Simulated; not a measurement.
**Optical spectrum of BeH2O2 (model structure), level by level**

How far do the settings move the optical read-outs of BeH2O2 (model structure)? The structure is a model built here, which may or may not match a known phase.

Calculated with an electronic-structure code; DFT, PBE, plane-wave PAW, default files, scalar-relativistic, independent-particle optical response without local fields.

## 1. The structure

The cell holds 5 atoms: 2 O, 1 Be and 2 H. Cell: a = 2.796 Å, b = 2.796 Å, c = 30.782 Å, α = 90.0°, β = 90.0°, γ = 59.8°. All Mg replaced by Be in a single layer of MgH2O2. Vacuum lies along c. The height across the vacuum is the one that the program set for its solve, not the one typed.

## 2. Relaxation

Spectra hang on bond lengths, so the cell is first brought to its minimum.

This step: DFT, PBE, plane-wave PAW, default files, scalar-relativistic, relaxation.

File input.yaml:

```yaml
crystal:
  lattice:
    - [2.79624638, 0.0, 0.0]
    - [1.40738726, 2.4162481, 0.0]
    - [0.0, 0.0, 19.97103023]
  atoms:
    - { symbol: O, position: [0.0, 0.0, 0.54618657] }
    - { symbol: O, position: [0.65815421, 0.65815421, 0.45381343] }
    - { symbol: Be, position: [0.32734111, 0.33081311, 0.5] }
    - { symbol: H, position: [0.91421383, 0.07616783, 0.58740036] }
    - { symbol: H, position: [0.58198638, 0.74394038, 0.41259964] }
  periodic: [true, true, false]
kpoints:
  mp_grid: { grid: [11, 11, 1] }
scf:
  occupations: { method: fermi_dirac, width: 0.05 }
hamiltonian:
  xc: pbe
  pseudopotentials: { kind: paw }
output:
  forces: true
  stress: true
relax:
  f_tol: 0.02
  max_steps: 50
  cell: {}
```

On the command line:

```
> dft run input.yaml --threads 4 --pin off --max-ram 8192MiB --backend cpu --events-out ev --progress --plain --runs-dir out
```

Numbers of over 12 decimals in the logs are rounded to 6 here.

Log:

```text
[...]
cell:  # Å, volume = 203.9270 Å³
    - [2.765864, -0.00521597, 0]
    - [1.387588, 2.392620, 0]
    - [0, 0, 30.781901]
  atoms:
    - { symbol: O, position: [-0.036974, 0.028442, 0.354250] }
    - { symbol: O, position: [0.629713, 0.695128, 0.294541] }
    - { symbol: Be, position: [0.296486, 0.361668, 0.324396] }
    - { symbol: H, position: [0.962869, 0.028552, 0.385549] }
    - { symbol: H, position: [0.629602, 0.695286, 0.263243] }
[key lines of the parts left out:]
SCF converged after 5 iterations
Free energy (F): -1261.616118 eV
Fermi energy:    -2.270332 eV
P = ½ c Tr σ = -0.0173 N/m
```

It took 16 s on 4 threads of Intel Xeon Platinum 8488C (Sapphire Rapids), shared host; peak memory 0.6 GiB.

With the open boundary the program solves in a cell lengthened to 30.8 Å along the normal; volumes below are of that cell.

Step by step:

```
step  energy less that of the first step (eV)  largest force component (eV/Å)  volume (Å³)
   1                                   0.0000                          7.9490       207.98
   2                                  -0.7921                          1.3066       202.88
   3                                  -0.8227                          0.1632       204.83
   4                                  -0.8311                          0.3048       204.15
   5                                  -0.8456                          0.0165       203.84
   6                                  -0.8456                          0.0097       204.00
   7                                  -0.8454                          0.0475       204.20
   8                                  -0.8455                          0.0004       204.22
  9*                                  -0.8420                          0.0010       204.22
  10                                  -0.8424                          0.0017       203.93
 11*                                  -0.8421                          0.0016       203.93
```

Relaxation steps marked * repeat the geometry before them on a plane-wave basis chosen anew for their cell, so energy and pressure can jump there.

The run keeps the 2 symmetry operations that it works with, so distortions that break them were not tested.

```
cell as run  before  after  change
      a (Å)   2.796  2.766  -1.1 %
      b (Å)   2.796  2.766  -1.1 %
      γ (°)   59.78  60.00  +0.4 %
```

The atoms that moved most (Å, along periodic axes as changes of fractional coordinates times the final cell, across vacuum about the mean position):

```
atom      dx      dy      dz  length
  H5   0.064  -0.117  -0.137   0.191
  H4   0.069  -0.114   0.137   0.191
  O2  -0.027   0.089   0.003   0.093
  O1  -0.063   0.068  -0.003   0.093
 Be3  -0.043   0.074   0.000   0.085
```

The relaxation ends with a largest force component of 0.0016 eV/Å.

## 3. Spectrum

The spectrum is a sum over vertical transitions between filled and empty bands at the fixed density, so many empty bands are needed.

This step: DFT, PBE, plane-wave PAW, default files, scalar-relativistic, independent-particle optical response without local fields.

File input.yaml:

```yaml
crystal:
  lattice:
    - [2.7658638927, -0.005215965, 0.0]
    - [1.387588221, 2.3926197375, 0.0]
    - [0.0, 0.0, 18.76]
  atoms:
    - { symbol: O, position: [-0.0369737388, 0.028441555, 0.5489856516] }
    - { symbol: O, position: [0.629712657, 0.6951279508, 0.4510143484] }
    - { symbol: Be, position: [0.2964858057, 0.3616684063, 0.5] }
    - { symbol: H, position: [0.9628686688, 0.0285520747, 0.6003413084] }
    - { symbol: H, position: [0.6296021373, 0.6952855432, 0.3996586916] }
kpoints:
  mp_grid: { grid: [11, 11, 1] }
scf:
  occupations: { method: fixed }
hamiltonian:
  xc: pbe
  pseudopotentials: { kind: paw }
output:
  optics:
    e_range: [0, 12]
    de: 0.05
    sigma: 0.1
    nscf_kmesh: { grid: [16, 16, 1] }
    bands: { spectra_wanted_up_to: 12 }
```

Log:

```text
[...]
Crystal: 5 atoms, lattice volume = 124.283 Å³
Basis set: ecut = 420 eV, 2439 PW (Γ)
Bands: 13, of which v1, the nominal top of the filled ones, is band 8 counted from 1 (7 counted from 0)
[...]
k-points: 36 of 121 (time reversal used)
[...]
SCF 1 converged in 9 iterations: F = -1261.616211 eV  dr2 = 1.11e-13
[...]
SCF converged after 9 iterations
Free energy (F): -1261.616211 eV
[...]
Fermi energy:    -1.752514 eV
[...]
(head of the table of spectra)
# eps_inf(xx yy zz) = 1.518238 1.518234 1.616315
# eps_inf_bands = all
# eps_inf_summed_bands(xx yy zz) = 1.457648 1.457644 1.561823
# eps_inf_completed(xx yy zz) = 1.518238 1.518234 1.616315
# k_sum = mesh_cells
# eps2_relative_error = 0.0015
# eps_inf_relative_error = 0.0059
# f_sum_n_eff(xx yy zz) = 7.044082 7.044599 8.501041 of n_electrons = 16.000000
# f_sum_n_eff_momentum_only(xx yy zz) = 7.628433 7.629306 9.191877
# n_bands = 28
# n_bands_set_by = photon_energy
# valid_up_to_ev = 16.382333
# evaluated_top_ev = 42.650000
# all_electron_strengths = true
# band_completion = completed
# lanczos_steps = 9
# wanted_up_to_ev = 12.000000
# change_inside_cells = 0.0006 (estimated)
```

Run time: 10 s. Hardware: 4 threads; peak memory 0.84 GiB; 38 s of CPU time.

Numbers from this step:

| Property | Result |
| --- | --- |
| static polarisability along x | 0.7737 Å |
| onset (0.5 % absorbance, or the direct gap if higher) | 2.526 eV |
| strongest absorbance peak | 11.35 eV |
| peak absorbance | 6.855 % |
| least direct gap on the mesh | 2.526 eV |
| bands summed | 28 |
| spectra valid up to | 16.38 eV |
| program's estimate of the k-sum error in Im epsilon | 0.15 % |
| electrons in the f-sum | 7.044 |

Table of absorbance of the free sheet, E ∥ x or y by photon energy; read off at these points:

```
photon energy (eV)  absorbance of the free sheet, E ∥ x or y (%)
              2.00                                             0
              2.50                                         0.389
              3.00                                         0.535
              3.50                                         0.446
              4.00                                         0.491
              4.50                                         0.394
              5.00                                         0.407
              5.50                                         0.435
              6.00                                         0.771
              6.50                                         0.703
              7.00                                         0.703
              7.50                                          1.01
              8.00                                          1.17
              8.50                                          1.29
              9.00                                          1.70
              9.50                                          3.64
             10.00                                          4.05
             10.50                                          4.03
             11.00                                          4.49
             11.35                                          6.85
             11.50                                          6.41
             12.00                                          6.74
```

The absorbance of the free sheet, E ∥ x or y has its highest peak at 11.3 eV. 

## 4. Spin-orbit coupling

Does spin-orbit coupling matter here? It needs spinor wave functions, so it costs several times more.

This step: DFT, PBE, plane-wave PAW, default files, with spin-orbit coupling, independent-particle optical response without local fields.

Edit input.yaml of step 3 so:

```diff
@@ -17,3 +17,6 @@
   xc: pbe
-  pseudopotentials: { kind: paw }
+  pseudopotentials: { kind: paw_fr }
+magnetization:
+  noncollinear: true
+  spin_orbit: true
 output:
```

Log:

```text
[...]
Crystal: 5 atoms, lattice volume = 124.283 Å³
Basis set: ecut = 420 eV, 2439 PW (Γ)
Bands: 26, of which v1, the nominal top of the filled ones, is band 16 counted from 1 (15 counted from 0)
[...]
k-points: 36 of 121 (time reversal used)
[...]
SCF 1 converged in 11 iterations: F = -1261.619249 eV  dr2 = 1.17e-12
[...]
SCF converged after 11 iterations
Magnetization: |M| = 0.0000 μB,  M = (+0.0000, +0.0000, +0.0000) μB
[...]
Free energy (F): -1261.619249 eV
[...]
Fermi energy:    -1.752565 eV
[...]
(head of the table of spectra)
# eps_inf(xx yy zz) = 1.518282 1.518278 1.616263
# eps_inf_bands = all
# eps_inf_summed_bands(xx yy zz) = 1.455220 1.455206 1.559466
# eps_inf_completed(xx yy zz) = 1.518282 1.518278 1.616263
# k_sum = mesh_cells
# eps2_relative_error = 0.0016
# eps_inf_relative_error = 0.0060
# f_sum_n_eff(xx yy zz) = 6.941848 6.942067 8.405986 of n_electrons = 16.000000
# f_sum_n_eff_momentum_only(xx yy zz) = 7.545345 7.546371 9.118498
# n_bands = 55
# n_bands_set_by = photon_energy
# valid_up_to_ev = 16.382319
# evaluated_top_ev = 42.650000
# all_electron_strengths = true
# band_completion = completed
# lanczos_steps = 9
# wanted_up_to_ev = 12.000000
# change_inside_cells = 0.0006 (estimated)
```

Run time: 55 s. Hardware: 4 threads; peak memory 1.7 GiB.

Numbers from this step:

```
onset (0.5 % absorbance, or the direct gap if higher) : 2.522 eV
strongest absorbance peak                             : 11.36 eV
peak absorbance                                       : 6.850 %
least direct gap on the mesh                          : 2.514 eV
bands summed                                          : 55
program's estimate of the k-sum error in Im epsilon   : 0.16 %
electrons in the f-sum                                : 6.942
```

The runs together. Absorbance of the free sheet against photon energy; read off at these points:

```
photon energy (eV)  base run (%)  spin-orbit coupling (%)
              2.00             0                        0
              2.50         0.389                    0.390
              3.00         0.535                    0.535
              3.50         0.446                    0.446
              4.00         0.491                    0.491
              4.50         0.394                    0.394
              5.00         0.407                    0.407
              5.50         0.435                    0.435
              6.00         0.771                    0.771
              6.50         0.703                    0.703
              7.00         0.703                    0.703
              7.50          1.01                     1.01
              8.00          1.17                     1.17
              8.50          1.29                     1.29
              9.00          1.70                     1.70
              9.50          3.64                     3.63
             10.00          4.05                     4.05
             10.50          4.03                     4.03
             11.00          4.49                     4.49
             11.35          6.85                     6.85
             11.50          6.41                     6.41
             12.00          6.74                     6.74
```

The static polarisability stays at 0.774 Å, the least direct gap goes from 2.53 to 2.51 eV and the onset hardly moves (2.526 to 2.522 eV), at 5.3 times the base run's time.

## 5. Biaxial strain, x +6.0 %, y +6.0 %

How does the response follow a deformation of the cell?

This step: DFT, PBE, plane-wave PAW, default files, scalar-relativistic, independent-particle optical response without local fields.

File input.yaml:

```yaml
crystal:
  lattice:
    - [2.9318157262, -0.0055289229, 0.0]
    - [1.4708435142, 2.5361769217, 0.0]
    - [0.0, 0.0, 18.76]
  atoms:
    - { symbol: O, position: [-0.0369737388, 0.028441555, 0.5489856516] }
    - { symbol: O, position: [0.629712657, 0.6951279508, 0.4510143484] }
    - { symbol: Be, position: [0.2964858057, 0.3616684063, 0.5] }
    - { symbol: H, position: [0.9628686688, 0.0285520747, 0.6003413084] }
    - { symbol: H, position: [0.6296021373, 0.6952855432, 0.3996586916] }
kpoints:
  mp_grid: { grid: [10, 10, 1] }
scf:
  occupations: { method: fixed }
hamiltonian:
  xc: pbe
  pseudopotentials: { kind: paw }
output:
  optics:
    e_range: [0, 12]
    de: 0.05
    sigma: 0.1
    nscf_kmesh: { grid: [14, 14, 1] }
    bands: { spectra_wanted_up_to: 12 }
```

Log:

```text
[...]
Crystal: 5 atoms, lattice volume = 139.644 Å³
Basis set: ecut = 420 eV, 2703 PW (Γ)
Bands: 13, of which v1, the nominal top of the filled ones, is band 8 counted from 1 (7 counted from 0)
[...]
k-points: 31 of 100 (time reversal used)
[...]
SCF 1 converged in 8 iterations: F = -1261.423571 eV  dr2 = 8.33e-12
[...]
SCF converged after 8 iterations
Free energy (F): -1261.423571 eV
[...]
Fermi energy:    -2.467344 eV
[...]
(head of the table of spectra)
# eps_inf(xx yy zz) = 1.514287 1.514278 1.551547
# eps_inf_bands = all
# eps_inf_summed_bands(xx yy zz) = 1.456547 1.456539 1.496932
# eps_inf_completed(xx yy zz) = 1.514287 1.514278 1.551547
# k_sum = mesh_cells
# eps2_relative_error = 0.0012
# eps_inf_relative_error = 0.0060
# f_sum_n_eff(xx yy zz) = 6.787456 6.787550 8.192113 of n_electrons = 16.000000
# f_sum_n_eff_momentum_only(xx yy zz) = 7.466465 7.467294 8.935128
# n_bands = 29
# n_bands_set_by = photon_energy
# valid_up_to_ev = 16.154793
# evaluated_top_ev = 42.850000
# all_electron_strengths = true
# band_completion = completed
# lanczos_steps = 9
# wanted_up_to_ev = 12.000000
# change_inside_cells = 0.0006 (estimated)
```

Wall time 9.5 s (4 threads); peak memory 0.83 GiB; 36 s of CPU time.

This step gave:

* static polarisability along x: 0.7678 Å
* onset (0.5 % absorbance, or the direct gap if higher): 3.063 eV
* least direct gap on the mesh: 3.063 eV
* bands summed: 29
* spectra valid up to: 16.15 eV
* program's estimate of the k-sum error in Im epsilon: 0.12 %
* electrons in the f-sum: 6.787

The atoms keep their fractional positions in the strained cell; they aren't relaxed.

The runs together. Table of absorbance of the free sheet by photon energy; read off at these points:

```
photon energy (eV)  base run (%)  biaxial strain, x +6.0 %, y +6.0 % (%)
              2.00             0                                       0
              2.50         0.389                                       0
              3.00         0.535                                   0.270
              3.50         0.446                                   0.709
              4.00         0.491                                   0.644
              4.50         0.394                                   0.708
              5.00         0.407                                   0.558
              5.50         0.435                                   0.584
              6.00         0.771                                   0.678
              6.50         0.703                                    1.17
              7.00         0.703                                    1.12
              7.50          1.01                                    1.48
              8.00          1.17                                    2.28
              8.50          1.29                                    2.06
              9.00          1.70                                    3.91
              9.50          3.64                                    4.99
             10.00          4.05                                    4.80
             10.50          4.03                                    5.35
             11.00          4.49                                    7.12
             11.35          6.85                                    6.11
             11.50          6.41                                    6.62
             12.00          6.74                                    8.40
```

The static polarisability goes from 0.774 to 0.768 Å, the least direct gap goes from 2.53 to 3.06 eV and the onset goes from 2.53 to 3.06 eV, at about the same cost.

(Part 1 of 2 ends here.)

[Logs are printed without paths, hosts, clocks, repeated set-up lines and the standing remarks that a program may print on its own settings, such as how far it seeks lower states.]

[Hosts, paths, dates, database ids (printed as entryN), source tags and the programs' standing remarks are cut or masked in the printed files.]
